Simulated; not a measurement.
**Al_Ti (0) in a 54-atom cell of K2TiF6 (P-3m1)**

One charge state (0) of a substitutional impurity in K2TiF6 (P-3m1), run in a cell of 54 host atoms with 1 Ti taken out and 1 Al put in.

Method: plane-wave PAW DFT, PBEsol; relaxation and single points of a defect supercell.

## (1) Set-up

The cell holds 54 atoms: 12 K, 5 Ti, 36 F and 1 Al. Cell: a = 9.892 Å, b = 9.892 Å, c = 9.271 Å, α = 90.0°, β = 90.0°, γ = 120.0°. It derives from K2TiF6 (space group P-3m1). Nearest the centre at fractional (0.333, 0.667, 0.500): Al35 at 0.00 Å, F47 at 1.87 Å, F49 at 1.87 Å, F16 at 1.87 Å, F53 at 1.87 Å, F11 at 1.87 Å, F14 at 1.87 Å, K1 at 3.58 Å.

Screening for the image-charge correction: ε∞ = (2.35, 2.35, 2.30), ε0 = (9.46, 9.46, 10.69), from a response run on this crystal (DFPT, PBEsol) at that run's own cell.

The cell's shortest repeat is 9.3 Å.

The run is spin-polarised, with the moment locked to 1 μB.

## (2) Relaxation, PBEsol

Random displacements of about 0.05 Å break the site symmetry at the start, so that the relaxation can reach a distorted minimum if there is one. Forces are taken at one point at (¼, ¼, ¼). The electron count is odd, so at least one spin is unpaired; this run locks the moment at 1 μB.

A first try with fixed occupations did not converge (80 cycles in all, 2 min). This run has a Fermi–Dirac width of 0.01 eV.

q0_M1.relax_smeared/input.yaml reads:

```yaml
crystal:
  lattice:
    - [8.56710139, 4.94621829, 0.0]
    - [-8.56710139, 4.94621829, 0.0]
    - [0.0, 0.0, 9.27079575]
  atoms:
    - { symbol: K, position: [0.0, 0.66666667, 0.34990606] }
    - { symbol: K, position: [0.33333333, 0.33333333, 0.34990606] }
    - { symbol: K, position: [0.66666667, 0.0, 0.34990606] }
    - { symbol: K, position: [0.0, 0.33333333, 0.15009394] }
    - { symbol: K, position: [0.33333333, 0.0, 0.15009394] }
    - { symbol: K, position: [0.66666667, 0.66666667, 0.15009394] }
    - { symbol: Ti, position: [0.0, 0.0, 0.0] }
    - { symbol: Ti, position: [0.33333333, 0.66666667, 0.0] }
    - { symbol: Ti, position: [0.66666667, 0.33333333, 0.0] }
    - { symbol: F, position: [0.15707123, 0.0, 0.38727706] }
    - { symbol: F, position: [0.49040457, 0.66666667, 0.38727706] }
    - { symbol: F, position: [0.8237379, 0.33333333, 0.38727706] }
    - { symbol: F, position: [0.0, 0.15707123, 0.38727706] }
    - { symbol: F, position: [0.33333333, 0.8237379, 0.38727706] }
    - { symbol: F, position: [0.66666667, 0.49040457, 0.38727706] }
    - { symbol: F, position: [0.1762621, 0.50959543, 0.38727706] }
    - { symbol: F, position: [0.50959543, 0.1762621, 0.38727706] }
    - { symbol: F, position: [0.84292877, 0.84292877, 0.38727706] }
    - { symbol: F, position: [0.15707123, 0.15707123, 0.11272294] }
    - { symbol: F, position: [0.49040457, 0.8237379, 0.11272294] }
    - { symbol: F, position: [0.8237379, 0.49040457, 0.11272294] }
    - { symbol: F, position: [0.1762621, 0.66666667, 0.11272294] }
    - { symbol: F, position: [0.50959543, 0.33333333, 0.11272294] }
    - { symbol: F, position: [0.84292877, 0.0, 0.11272294] }
    - { symbol: F, position: [0.0, 0.84292877, 0.11272294] }
    - { symbol: F, position: [0.33333333, 0.50959543, 0.11272294] }
    - { symbol: F, position: [0.66666667, 0.1762621, 0.11272294] }
    - { symbol: K, position: [0.0, 0.66666667, 0.84990606] }
    - { symbol: K, position: [0.33333333, 0.33333333, 0.84990606] }
    - { symbol: K, position: [0.66666667, 0.0, 0.84990606] }
    - { symbol: K, position: [0.0, 0.33333333, 0.65009394] }
    - { symbol: K, position: [0.33333333, 0.0, 0.65009394] }
    - { symbol: K, position: [0.66666667, 0.66666667, 0.65009394] }
    - { symbol: Ti, position: [0.0, 0.0, 0.5] }
    - { symbol: Al, position: [0.33333333, 0.66666667, 0.5] }
    - { symbol: Ti, position: [0.66666667, 0.33333333, 0.5] }
    - { symbol: F, position: [0.15707123, 0.0, 0.88727706] }
    - { symbol: F, position: [0.49040457, 0.66666667, 0.88727706] }
    - { symbol: F, position: [0.8237379, 0.33333333, 0.88727706] }
    - { symbol: F, position: [0.0, 0.15707123, 0.88727706] }
    - { symbol: F, position: [0.33333333, 0.8237379, 0.88727706] }
    - { symbol: F, position: [0.66666667, 0.49040457, 0.88727706] }
    - { symbol: F, position: [0.1762621, 0.50959543, 0.88727706] }
    - { symbol: F, position: [0.50959543, 0.1762621, 0.88727706] }
    - { symbol: F, position: [0.84292877, 0.84292877, 0.88727706] }
    - { symbol: F, position: [0.15707123, 0.15707123, 0.61272294] }
    - { symbol: F, position: [0.49040457, 0.8237379, 0.61272294] }
    - { symbol: F, position: [0.8237379, 0.49040457, 0.61272294] }
    - { symbol: F, position: [0.1762621, 0.66666667, 0.61272294] }
    - { symbol: F, position: [0.50959543, 0.33333333, 0.61272294] }
    - { symbol: F, position: [0.84292877, 0.0, 0.61272294] }
    - { symbol: F, position: [0.0, 0.84292877, 0.61272294] }
    - { symbol: F, position: [0.33333333, 0.50959543, 0.61272294] }
    - { symbol: F, position: [0.66666667, 0.1762621, 0.61272294] }
  host:
    repeats: [1, 1, 2]
    atoms:
      - { symbol: K, position: [0.0, 0.66666667, 0.69981213] }
      - { symbol: K, position: [0.33333333, 0.33333333, 0.69981213] }
      # ... 25 more atoms of the perfect host
basis:
  ecutwfc: 420
  xc_grid: 2
hamiltonian:
  xc: pbesol
kpoints:
  mp_grid: { grid: [1, 1, 1], shift: [0.25, 0.25, 0.25] }
magnetization:
  spin_polarized: true
  initial_magnetization: 1
  spin_locking: { lock_magnetization: hard }
scf:
  occupations: { method: fermi_dirac, width: 0.01 }
  max_iter: 80
output:
  forces: true
  charged_corrections:
    epsilon: [2.35, 2.35, 2.3]
    static_epsilon: [9.46, 9.46, 10.69]
    defect_position: [0.333333, 0.666667, 0.5]
relax:
  f_tol: 0.02
  max_steps: 80
  random_displacement: { amplitude: 0.05, seed: 3044 }
checkpoint:
  write: "../q0_M1.relax_smeared.run"
  compress: false
  write_wavefunctions: true
  write_every: 100000
```

Run with:

```sh
$ dft run input.yaml --threads 4 --pin off --max-ram 7536MiB --backend cpu --events-out ev --progress --plain --runs-dir out
```

Numbers of over 12 decimals in the logs are rounded to 6 here.

Output:

```text
[... repeated set-up lines and file paths are left out, and long positions are rounded to six places ...]
Engine: dft, aarch64-unknown-linux-gnu
Pseudopotentials: kind: paw
Pseudopotential: K, paw, valence charge 9, recommended cutoff 420 eV (normal), K.paw
Pseudopotential: Ti, paw, valence charge 12, recommended cutoff 420 eV (normal), Ti.paw
Pseudopotential: F, paw, valence charge 7, recommended cutoff 420 eV (normal), F.paw
Pseudopotential: Al, paw, valence charge 3, recommended cutoff 420 eV (normal), Al.paw
Functional definition: PBEsol
  exchange = pbesol_x
  correlation = pbesol_c
Crystal: 54 atoms, lattice volume = 785.695 Å³
Basis set: ecut = 420 eV, 15427 PW (Γ), exchange–correlation on 144×144×128 points (8 copies of the dense FFT grid, shifted against one another)
Bands: 266, of which v1, the nominal top of the filled ones, is band 212 counted from 1 (211 counted from 0)
Symmetry: 1 space group operations
k-points: 1
Non-local potential: K, projectors of the file, l = 0: 3, l = 1: 2, l = 2: 2
Non-local potential: Ti, projectors of the file, l = 0: 3, l = 1: 2, l = 2: 3, l = 3: 1
Non-local potential: F, projectors of the file, l = 0: 2, l = 1: 2, l = 2: 1
Non-local potential: Al, projectors of the file, l = 0: 2, l = 1: 2, l = 2: 1
PAW form: soft (Blöchl's): semilocal exchange-correlation on the pseudo side does not see the compensation charge
PAW frozen core: K, regenerated for the run's functional, and the local potential with it (the file was generated under x = pbe(κ = 0.804, μ = 0.219515), c = pbe(β = 0.066725))
PAW frozen core: Ti, regenerated for the run's functional, and the local potential with it (the file was generated under x = pbe(κ = 0.804, μ = 0.219515), c = pbe(β = 0.066725))
PAW frozen core: F, regenerated for the run's functional, and the local potential with it (the file was generated under x = pbe(κ = 0.804, μ = 0.219515), c = pbe(β = 0.066725))
PAW frozen core: Al, regenerated for the run's functional, and the local potential with it (the file was generated under x = pbe(κ = 0.804, μ = 0.219515), c = pbe(β = 0.066725))
PAW one-centre angular grid: K, 110 points (default); XC on 64 Gauss nodes
PAW one-centre angular grid: Ti, 590 points (default); XC on 64 Gauss nodes
PAW one-centre angular grid: F, 110 points (default); XC on 64 Gauss nodes
PAW one-centre angular grid: Al, 110 points (default); XC on 64 Gauss nodes
Initial density: superposition of atomic densities (chi_scale 0.1, normalization cell, long waves kept (reshape's long-wave potential 0.28 eV rms))
Starting moments: Σ|m| = 1 μB on 54 of 54 sites
Initial wavefunctions: pseudopotential atomic-orbital guess
Functional: x = pbesol(κ = 0.804, μ = 0.123457), c = pbesol(β = 0.046)
SCF iter   1: F=—  HF=-60007.225867 eV  |F-HF|=—  |Δ(HF+E_count)|=         —  Δρ=6.73e-2 (↑6.54e-2 ↓6.73e-2)  dr2=1.35e2  dr2_m=2.23e-1  M=1.000 μB ∫|m|=1.036 μB  β_m=0.30  ethr=3.10e-3  ⟨swp⟩=5.0  Hψ=2076  notcnv=0  defer=57
preconditioner: auto → Kerker (q_TF=auto, 2.461 Å⁻¹)  [metal: Δε(μ)=0.005 eV  Ē_g=13.666 eV  σ=0.010 eV  W_gap=0.12  n_scr=198 (ndim 8)  ℏωp=25.1 eV  f_vac=0.000  D(μ)=49.29/eV (n_scr^D=524)]
spin=Collinear: Kerker preconditioning applied to the charge; magnetization (m = ρ↑ − ρ↓) channel mixes plain (no charge-response kernel on spin).
SCF iter   2: F=—  HF=-59974.451602 eV  |F-HF|=—  |Δ(HF+E_count)|=    3.28e1  Δρ=3.24e-2 (↑3.10e-2 ↓3.24e-2)  dr2=4.69e1  dr2_m=1.39e-1  M=1.000 μB ∫|m|=1.041 μB  β_m=0.45  ethr=3.10e-3  ⟨swp⟩=3.0  Hψ=1004  notcnv=0  defer=92
SCF iter   3: F=—  HF=-59971.149979 eV  |F-HF|=—  |Δ(HF+E_count)|=    3.30e0  Δρ=1.29e-2 (↑1.27e-2 ↓1.29e-2)  dr2=1.12e1  dr2_m=2.86e-2  M=1.000 μB ∫|m|=1.053 μB  β_m=0.72  ethr=3.10e-3  ⟨swp⟩=3.0  Hψ=948  notcnv=0  defer=92
SCF iter   4: F=—  HF=-59974.675450 eV  |F-HF|=—  |Δ(HF+E_count)|=    3.53e0  Δρ=5.92e-3 (↑5.92e-3 ↓5.87e-3)  dr2=2.77e0  dr2_m=3.83e-4  M=1.000 μB ∫|m|=1.072 μB  β_m=0.86  ethr=2.64e-3  ⟨swp⟩=2.0  Hψ=1012  notcnv=0  defer=92
SCF iter   5: F=—  HF=-59973.896833 eV  |F-HF|=—  |Δ(HF+E_count)|=   7.79e-1  Δρ=4.62e-3 (↑4.62e-3 ↓4.32e-3)  dr2=8.73e-1  dr2_m=6.91e-4  M=1.000 μB ∫|m|=1.077 μB  β_m=0.80  ethr=6.55e-4  ⟨swp⟩=2.0  Hψ=937  notcnv=0  defer=96
SCF iter   6: F=—  HF=-59973.772518 eV  |F-HF|=—  |Δ(HF+E_count)|=   1.24e-1  Δρ=2.26e-3 (↑2.12e-3 ↓2.26e-3)  dr2=3.77e-1  dr2_m=8.59e-4  M=1.000 μB ∫|m|=1.077 μB  β_m=0.90  ethr=2.06e-4  ⟨swp⟩=2.0  Hψ=877  notcnv=0  defer=96
SCF iter   7: F=—  HF=-59973.804379 eV  |F-HF|=—  |Δ(HF+E_count)|=         —  Δρ=8.66e-4 (↑8.66e-4 ↓7.99e-4)  dr2=1.34e-1  dr2_m=4.48e-4  M=1.000 μB ∫|m|=1.078 μB  β_m=0.90  ethr=8.90e-5  ⟨swp⟩=5.0  Hψ=1070  notcnv=0  defer=92
SCF iter   8: F=—  HF=-59973.793205 eV  |F-HF|=—  |Δ(HF+E_count)|=   1.12e-2  Δρ=5.41e-4 (↑5.41e-4 ↓5.27e-4)  dr2=7.91e-2  dr2_m=2.28e-4  M=1.000 μB ∫|m|=1.078 μB  β_m=0.35  ethr=3.17e-5  ⟨swp⟩=4.0  Hψ=556  notcnv=0  defer=92
SCF iter   9: F=—  HF=-59973.786814 eV  |F-HF|=—  |Δ(HF+E_count)|=   6.39e-3  Δρ=4.53e-4 (↑4.13e-4 ↓4.53e-4)  dr2=4.91e-2  dr2_m=2.00e-4  M=1.000 μB ∫|m|=1.079 μB  β_m=0.70  ethr=1.87e-5  ⟨swp⟩=5.0  Hψ=562  notcnv=0  defer=92
SCF iter  10: F=—  HF=-59973.775512 eV  |F-HF|=—  |Δ(HF+E_count)|=   1.13e-2  Δρ=3.92e-4 (↑2.91e-4 ↓3.92e-4)  dr2=1.29e-2  dr2_m=9.97e-5  M=1.000 μB ∫|m|=1.082 μB  β_m=0.82  ethr=1.16e-5  ⟨swp⟩=9.0  Hψ=827  notcnv=0  defer=92
SCF iter  11: F=—  HF=-59973.772313 eV  |F-HF|=—  |Δ(HF+E_count)|=   3.20e-3  Δρ=2.09e-4 (↑2.03e-4 ↓2.09e-4)  dr2=4.65e-3  dr2_m=2.56e-5  M=1.000 μB ∫|m|=1.084 μB  β_m=0.91  ethr=3.04e-6  ⟨swp⟩=5.0  Hψ=998  notcnv=0  defer=78
SCF iter  12: F=—  HF=-59973.771594 eV  |F-HF|=—  |Δ(HF+E_count)|=   7.19e-4  Δρ=2.54e-4 (↑1.25e-4 ↓2.54e-4)  dr2=1.99e-3  dr2_m=9.86e-5  M=1.000 μB ∫|m|=1.084 μB  β_m=0.96  ethr=1.10e-6  ⟨swp⟩=2.0  Hψ=970  notcnv=0  defer=78
SCF iter  13: F=—  HF=-59973.771368 eV  |F-HF|=—  |Δ(HF+E_count)|=   2.26e-4  Δρ=1.34e-4 (↑1.02e-4 ↓1.34e-4)  dr2=7.55e-4  dr2_m=3.17e-5  M=1.000 μB ∫|m|=1.084 μB  β_m=0.98  ethr=4.72e-7  ⟨swp⟩=2.0  Hψ=984  notcnv=0  defer=78
SCF iter  14: F=—  HF=-59973.771184 eV  |F-HF|=—  |Δ(HF+E_count)|=   1.84e-4  Δρ=7.12e-5 (↑7.12e-5 ↓6.67e-5)  dr2=2.27e-4  dr2_m=5.86e-6  M=1.000 μB ∫|m|=1.083 μB  β_m=0.96  ethr=1.78e-7  ⟨swp⟩=2.0  Hψ=972  notcnv=0  defer=78
SCF iter  15: F=—  HF=-59973.771148 eV  |F-HF|=—  |Δ(HF+E_count)|=   3.66e-5  Δρ=8.98e-5 (↑3.98e-5 ↓8.98e-5)  dr2=1.36e-4  dr2_m=1.14e-5  M=1.000 μB ∫|m|=1.083 μB  β_m=0.97  ethr=5.36e-8  ⟨swp⟩=2.0  Hψ=892  notcnv=0  defer=78
[...]
SCF iter  20: F=—  HF=-59973.771144 eV  |F-HF|=—  |Δ(HF+E_count)|=   1.40e-6  Δρ=8.72e-6 (↑6.71e-6 ↓8.72e-6)  dr2=1.97e-6  dr2_m=8.30e-8  M=1.000 μB ∫|m|=1.083 μB  β_m=1.00  ethr=1.43e-9  ⟨swp⟩=2.0  Hψ=942  notcnv=0  defer=78
SCF iter  21: F=—  HF=-59973.771144 eV  |F-HF|=—  |Δ(HF+E_count)|=   3.59e-7  Δρ=1.58e-5 (↑3.87e-6 ↓1.58e-5)  dr2=2.05e-6  dr2_m=4.05e-7  M=1.000 μB ∫|m|=1.083 μB  β_m=1.00  ethr=4.67e-10  ⟨swp⟩=1.0  Hψ=1482  notcnv=0
SCF iter  22: F=—  HF=-59973.771144 eV  |F-HF|=—  |Δ(HF+E_count)|=   2.27e-7  Δρ=5.35e-5 (↑2.35e-6 ↓5.35e-5)  dr2=1.56e-5  dr2_m=5.06e-6  M=1.000 μB ∫|m|=1.083 μB  β_m=1.00  ethr=4.67e-10  ⟨swp⟩=3.0  Hψ=967  notcnv=0
SCF iter  23: F=—  HF=-59973.771144 eV  |F-HF|=—  |Δ(HF+E_count)|=   3.88e-7  Δρ=7.67e-6 (↑1.46e-6 ↓7.67e-6)  dr2=5.30e-7  dr2_m=9.03e-8  M=1.000 μB ∫|m|=1.083 μB  β_m=1.00  ethr=4.67e-10  ⟨swp⟩=1.0  Hψ=1378  notcnv=0
SCF iter  24: F=—  HF=-59973.771144 eV  |F-HF|=—  |Δ(HF+E_count)|=   9.58e-8  Δρ=2.76e-5 (↑1.60e-6 ↓2.76e-5)  dr2=3.91e-6  dr2_m=1.34e-6  M=1.000 μB ∫|m|=1.083 μB  β_m=0.86  ethr=1.25e-10  ⟨swp⟩=2.0  Hψ=964  notcnv=0
SCF iter  25: F=—  HF=-59973.771144 eV  |F-HF|=—  |Δ(HF+E_count)|=   1.00e-7  Δρ=1.59e-5 (↑6.68e-7 ↓1.59e-5)  dr2=1.27e-6  dr2_m=4.58e-7  M=1.000 μB ∫|m|=1.083 μB  β_m=0.90  ethr=1.25e-10  ⟨swp⟩=2.0  Hψ=892  notcnv=0
SCF iter  26: F=-59973.771144 eV  HF=-59973.771144 eV  |F-HF|=4.59e-8  |Δ(HF+E_count)|=   2.95e-8  Δρ=2.92e-6 (↑5.31e-7 ↓2.92e-6)  dr2=5.82e-8  dr2_m=1.45e-8  M=1.000 μB ∫|m|=1.083 μB  ethr=1.25e-10  ⟨swp⟩=2.0  Hψ=948  notcnv=0
SCF 1 converged in 26 iterations: F = -59973.771144 eV  dr2 = 5.82e-8
  greatest PAW one-centre occupation: 0.999 electrons in one spin orbital (limit 2), on the Ti atom at site 35 (counted from 0), in its partial waves of l = 0
relax step   1: F+E_penalty+E_count = -59973.77114367 eV  Δ(F+E_penalty+E_count) = +0.000e0 eV  max|allowed force component| = 1.646e0 eV/Å  Δτ_max = 0.0000 Å  (26 SCF iters, dr2 threshold 1.00e-5 eV, accepted)
[... the SCF cycles and remarks between the steps are left out from here to the last step ...]
relax step   2: F+E_penalty+E_count = -59974.30457272 eV  Δ(F+E_penalty+E_count) = -5.334e-1 eV  max|allowed force component| = 7.584e-1 eV/Å  Δτ_max = 0.1590 Å  (16 SCF iters, dr2 threshold 1.00e-4 eV, accepted)
relax step   3: F+E_penalty+E_count = -59974.58459451 eV  Δ(F+E_penalty+E_count) = -2.800e-1 eV  max|allowed force component| = 8.897e-2 eV/Å  Δτ_max = 0.1187 Å  (20 SCF iters, dr2 threshold 3.59e-5 eV, accepted)
relax step   4: F+E_penalty+E_count = -59974.58995642 eV  Δ(F+E_penalty+E_count) = -5.362e-3 eV  max|allowed force component| = 6.245e-3 eV/Å  Δτ_max = 0.0188 Å  (17 SCF iters, dr2 threshold 4.95e-7 eV, accepted)
iter 1 solved again at ethr=1.16e-12 eV; its pass at ethr=3.10e-3 eV (dr2=4.89e-9 eV) is discarded
SCF iter   1: F=—  HF=-59974.589956 eV  |F-HF|=—  |Δ(HF+E_count)|=         —  Δρ=3.66e-7 (↑3.43e-7 ↓3.66e-7)  dr2=4.89e-9  dr2_m=2.29e-10  M=1.000 μB ∫|m|=1.074 μB  β_m=0.65  ethr=1.16e-12  ⟨swp⟩=2.0  Hψ=1856  notcnv=0  defer=78
iter 2 did not close the SCF: its close was put off for a magnetic moment that had not settled (scf_convergence_deferred on its scf_iter line)
SCF iter   2: F=-59974.589956 eV  HF=-59974.589956 eV  |F-HF|=5.08e-9  |Δ(HF+E_count)|=  3.64e-10  Δρ=7.81e-7 (↑1.18e-7 ↓7.81e-7)  dr2=6.42e-9  dr2_m=1.07e-9  M=1.000 μB ∫|m|=1.074 μB  β_m=0.59  ethr=1.16e-12  ⟨swp⟩=1.0  Hψ=1429  notcnv=0
SCF iter   3: F=-59974.589956 eV  HF=-59974.589956 eV  |F-HF|=2.58e-9  |Δ(HF+E_count)|=  3.78e-10  Δρ=5.86e-7 (↑1.02e-7 ↓5.86e-7)  dr2=3.45e-9  dr2_m=6.01e-10  M=1.000 μB ∫|m|=1.074 μB  ethr=1.16e-12  ⟨swp⟩=1.0  Hψ=1072  notcnv=0
SCF 5 converged in 3 iterations: F = -59974.589956 eV  dr2 = 3.45e-9
relax step   5: F+E_penalty+E_count = -59974.58995643 eV  Δ(F+E_penalty+E_count) = -4.213e-9 eV  max|allowed force component| = 6.229e-3 eV/Å  Δτ_max = 0.0000 Å  (3 SCF iters, accepted)
NSCF: frozen V_eff on 1 k-points
the band table was solved once a step of the walk had ended and its energy, with any forces and stress, was formed, with the checks that follow a solve (2103 applications of the Hamiltonian). They found nothing against the state; [...]
SCF converged after 3 iterations
Magnetization: 1.0000 μB (212.0000 up, 211.0000 down)
Absolute magnetization: 1.0740 μB (∫|ρ↑−ρ↓|, with the PAW one-centre terms)
Spin contamination: 0.0009 ħ² per cell (⟨S²⟩ above its minimum at these occupations)
Per-site moments (μB) at R_I (Å): [(-0.000275693, 1.154950), (-0.000273761, 1.154978), (-0.000282156, 1.154684), [... 51 left out ...]
Free energy (F): -59974.589956 eV
Harris-Foulkes:  -59974.589956 eV  (|F-HF|=2.58e-9)
Internal energy: -59974.576187 eV  (E = F + TS)
E sigma→0 (E₀):  -59974.583072 eV
Entropy (-TS):   -0.013769 eV (-0.255 meV/atom)
Fermi energy:    1.658286 (↑ 3.938058, ↓ 1.658286) eV
--- Per-component energies (eV) ---
  E_band       = -3816.552938
  E_kinetic    = 11848.769178
  E_local      = -35275.160555  (includes V_loc(G=0)·N_el)
  E_nonlocal   = 2837.440048
  E_hartree    = 13289.216107
  E_xc         = -4963.571865
  E_vxc        = -6261.568583  (∫ρ·V_xc dr)
  E_paw        = -21658.487213  (= ΣΔE_a)
  E_vpaw       = -3544.538130  (= ΣTr[D̂ρ^β])
  E_aug_tail   = 0.072740  (compensation charges beyond the density's cutoff)
  E_ewald      = -26056.393246
  E_core_change = 3.538617  (= ΣΔE_core)
  E_smearing   = -0.013769  (= −TS)
  E_closure    = -0.000000  (closes the sum)
  Σ components = -59974.589956   (vs F -59974.589956, Δ=0.00e0)
--- Forces (eV/Å), atoms counted from 1 ---
  atom   1  K      0.00085561    -0.00328905    -0.00035081
  atom   2  K     -0.00359088     0.00122155     0.00024067
  [... 8 atoms left out ...]
  atom  11  F     -0.00218608    -0.00294729     0.00437633
  [... 2 atoms left out ...]
  atom  14  F      0.00252266    -0.00143106     0.00548069
  [... 1 atom left out ...]
  atom  16  F     -0.00046299     0.00172903     0.00507259
  [... 15 atoms left out ...]
  atom  32  K     -0.00208847    -0.00137712    -0.00118568
  [... 2 atoms left out ...]
  atom  35  Al    -0.00038396    -0.00019780     0.00564252
  [... 11 atoms left out ...]
  atom  47  F      0.00231827    -0.00158531    -0.00387337
  [... 1 atom left out ...]
  atom  49  F      0.00275098     0.00210304    -0.00467409
  [... 3 atoms left out ...]
  atom  53  F     -0.00210592     0.00191926    -0.00406591
  [... 1 atom left out ...]
  max |Σ_I F_I| component: 4.82e-6 eV/Å
--- Band table (eV) ---
  k-point 0 ↑: bands = ["-53.4598", "-53.4596", "-53.4479", "-53.4134", [... 258 left out ...] "12.9387", "13.0166", "13.0350", "13.0897"]
  k-point 0 ↓: bands = ["-53.4607", "-53.4605", "-53.4489", "-53.4135", [... 258 left out ...] "12.9408", "13.0244", "13.0378", "13.0936"]
--- Relaxed structure (5 steps of the walk, 5 accepted, 0 SCFs on fresh bases) ---
  F+E_penalty+E_count = -59974.58995643 eV   max|allowed force component| = 6.229e-3 eV/Å
  atoms:
    - { symbol: K, position: [0.003618, 0.666838, 0.350941] }
    - { symbol: K, position: [0.333065, 0.336410, 0.350775] }
    [... 8 atoms left out ...]
    - { symbol: F, position: [0.484209, 0.666167, 0.389497] }
    [... 2 atoms left out ...]
    - { symbol: F, position: [0.332459, 0.817114, 0.388977] }
    [... 1 atom left out ...]
    - { symbol: F, position: [0.181561, 0.514536, 0.390441] }
    [... 15 atoms left out ...]
    - { symbol: K, position: [0.333441, -0.003832, 0.649114] }
    [... 2 atoms left out ...]
    - { symbol: Al, position: [0.333133, 0.666512, 0.498900] }
    [... 11 atoms left out ...]
    - { symbol: F, position: [0.484662, 0.818556, 0.607387] }
    [... 1 atom left out ...]
    - { symbol: F, position: [0.182157, 0.666929, 0.608464] }
    [... 3 atoms left out ...]
    - { symbol: F, position: [0.333767, 0.515881, 0.608830] }
    [... 1 atom left out ...]
```

Run time: 4.4 min. Hardware: 4 threads of Arm Neoverse V1, shared host; peak memory 2.5 GiB.

The steps of the relaxation:

| step | energy less that of the first step (eV) | largest force component (eV/Å) |
| --- | --- | --- |
| 1 | 0.0000 | 1.6455 |
| 2 | -0.5334 | 0.7584 |
| 3 | -0.8135 | 0.0890 |
| 4 | -0.8188 | 0.0062 |
| 5 | -0.8188 | 0.0062 |

The atoms that moved most (Å, from the sites as typed, ahead of the random displacement):

| atom | dx | dy | dz | length |
| --- | --- | --- | --- | --- |
| F47 | -0.004 | -0.053 | -0.049 | 0.072 |
| F53 | -0.050 | 0.035 | -0.036 | 0.070 |
| F49 | 0.049 | 0.032 | -0.039 | 0.070 |
| F14 | 0.050 | -0.036 | 0.016 | 0.063 |
| F11 | -0.048 | -0.032 | 0.021 | 0.061 |
| F16 | 0.004 | 0.052 | 0.030 | 0.060 |
| K31 | 0.000 | 0.039 | -0.016 | 0.043 |
| K33 | -0.031 | -0.022 | -0.011 | 0.040 |

The largest force component ends at 0.0062 eV/Å, within the tolerance of 0.02 eV/Å. The energy fell by 0.82 eV, counted from the randomly displaced start.

Neighbours of Al35 at the end:

| atom | distance (Å) |
| --- | --- |
| F16 | 1.807 |
| F47 | 1.807 |
| F11 | 1.808 |
| F14 | 1.808 |
| F53 | 1.808 |
| F49 | 1.808 |
| K3 | 3.537 |
| K1 | 3.538 |
| K31 | 3.540 |
| K2 | 3.542 |
| K33 | 3.543 |
| K32 | 3.545 |

(Part 1 of 2 ends here.)

[Logs are printed without paths, hosts, clocks, repeated set-up lines and the standing remarks that a program may print on its own settings, such as how far it seeks lower states.]

[Hosts, paths, dates, database ids (printed as entryN), source tags and the programs' standing remarks are cut or masked in the printed files.]

[A defect's name tells the site on which it was built; relaxed atoms can leave that site.]

[For some hosts the program warned that the k-mesh of the response run may be too coarse for force constants and the static dielectric constant; such warnings are not shown here.]
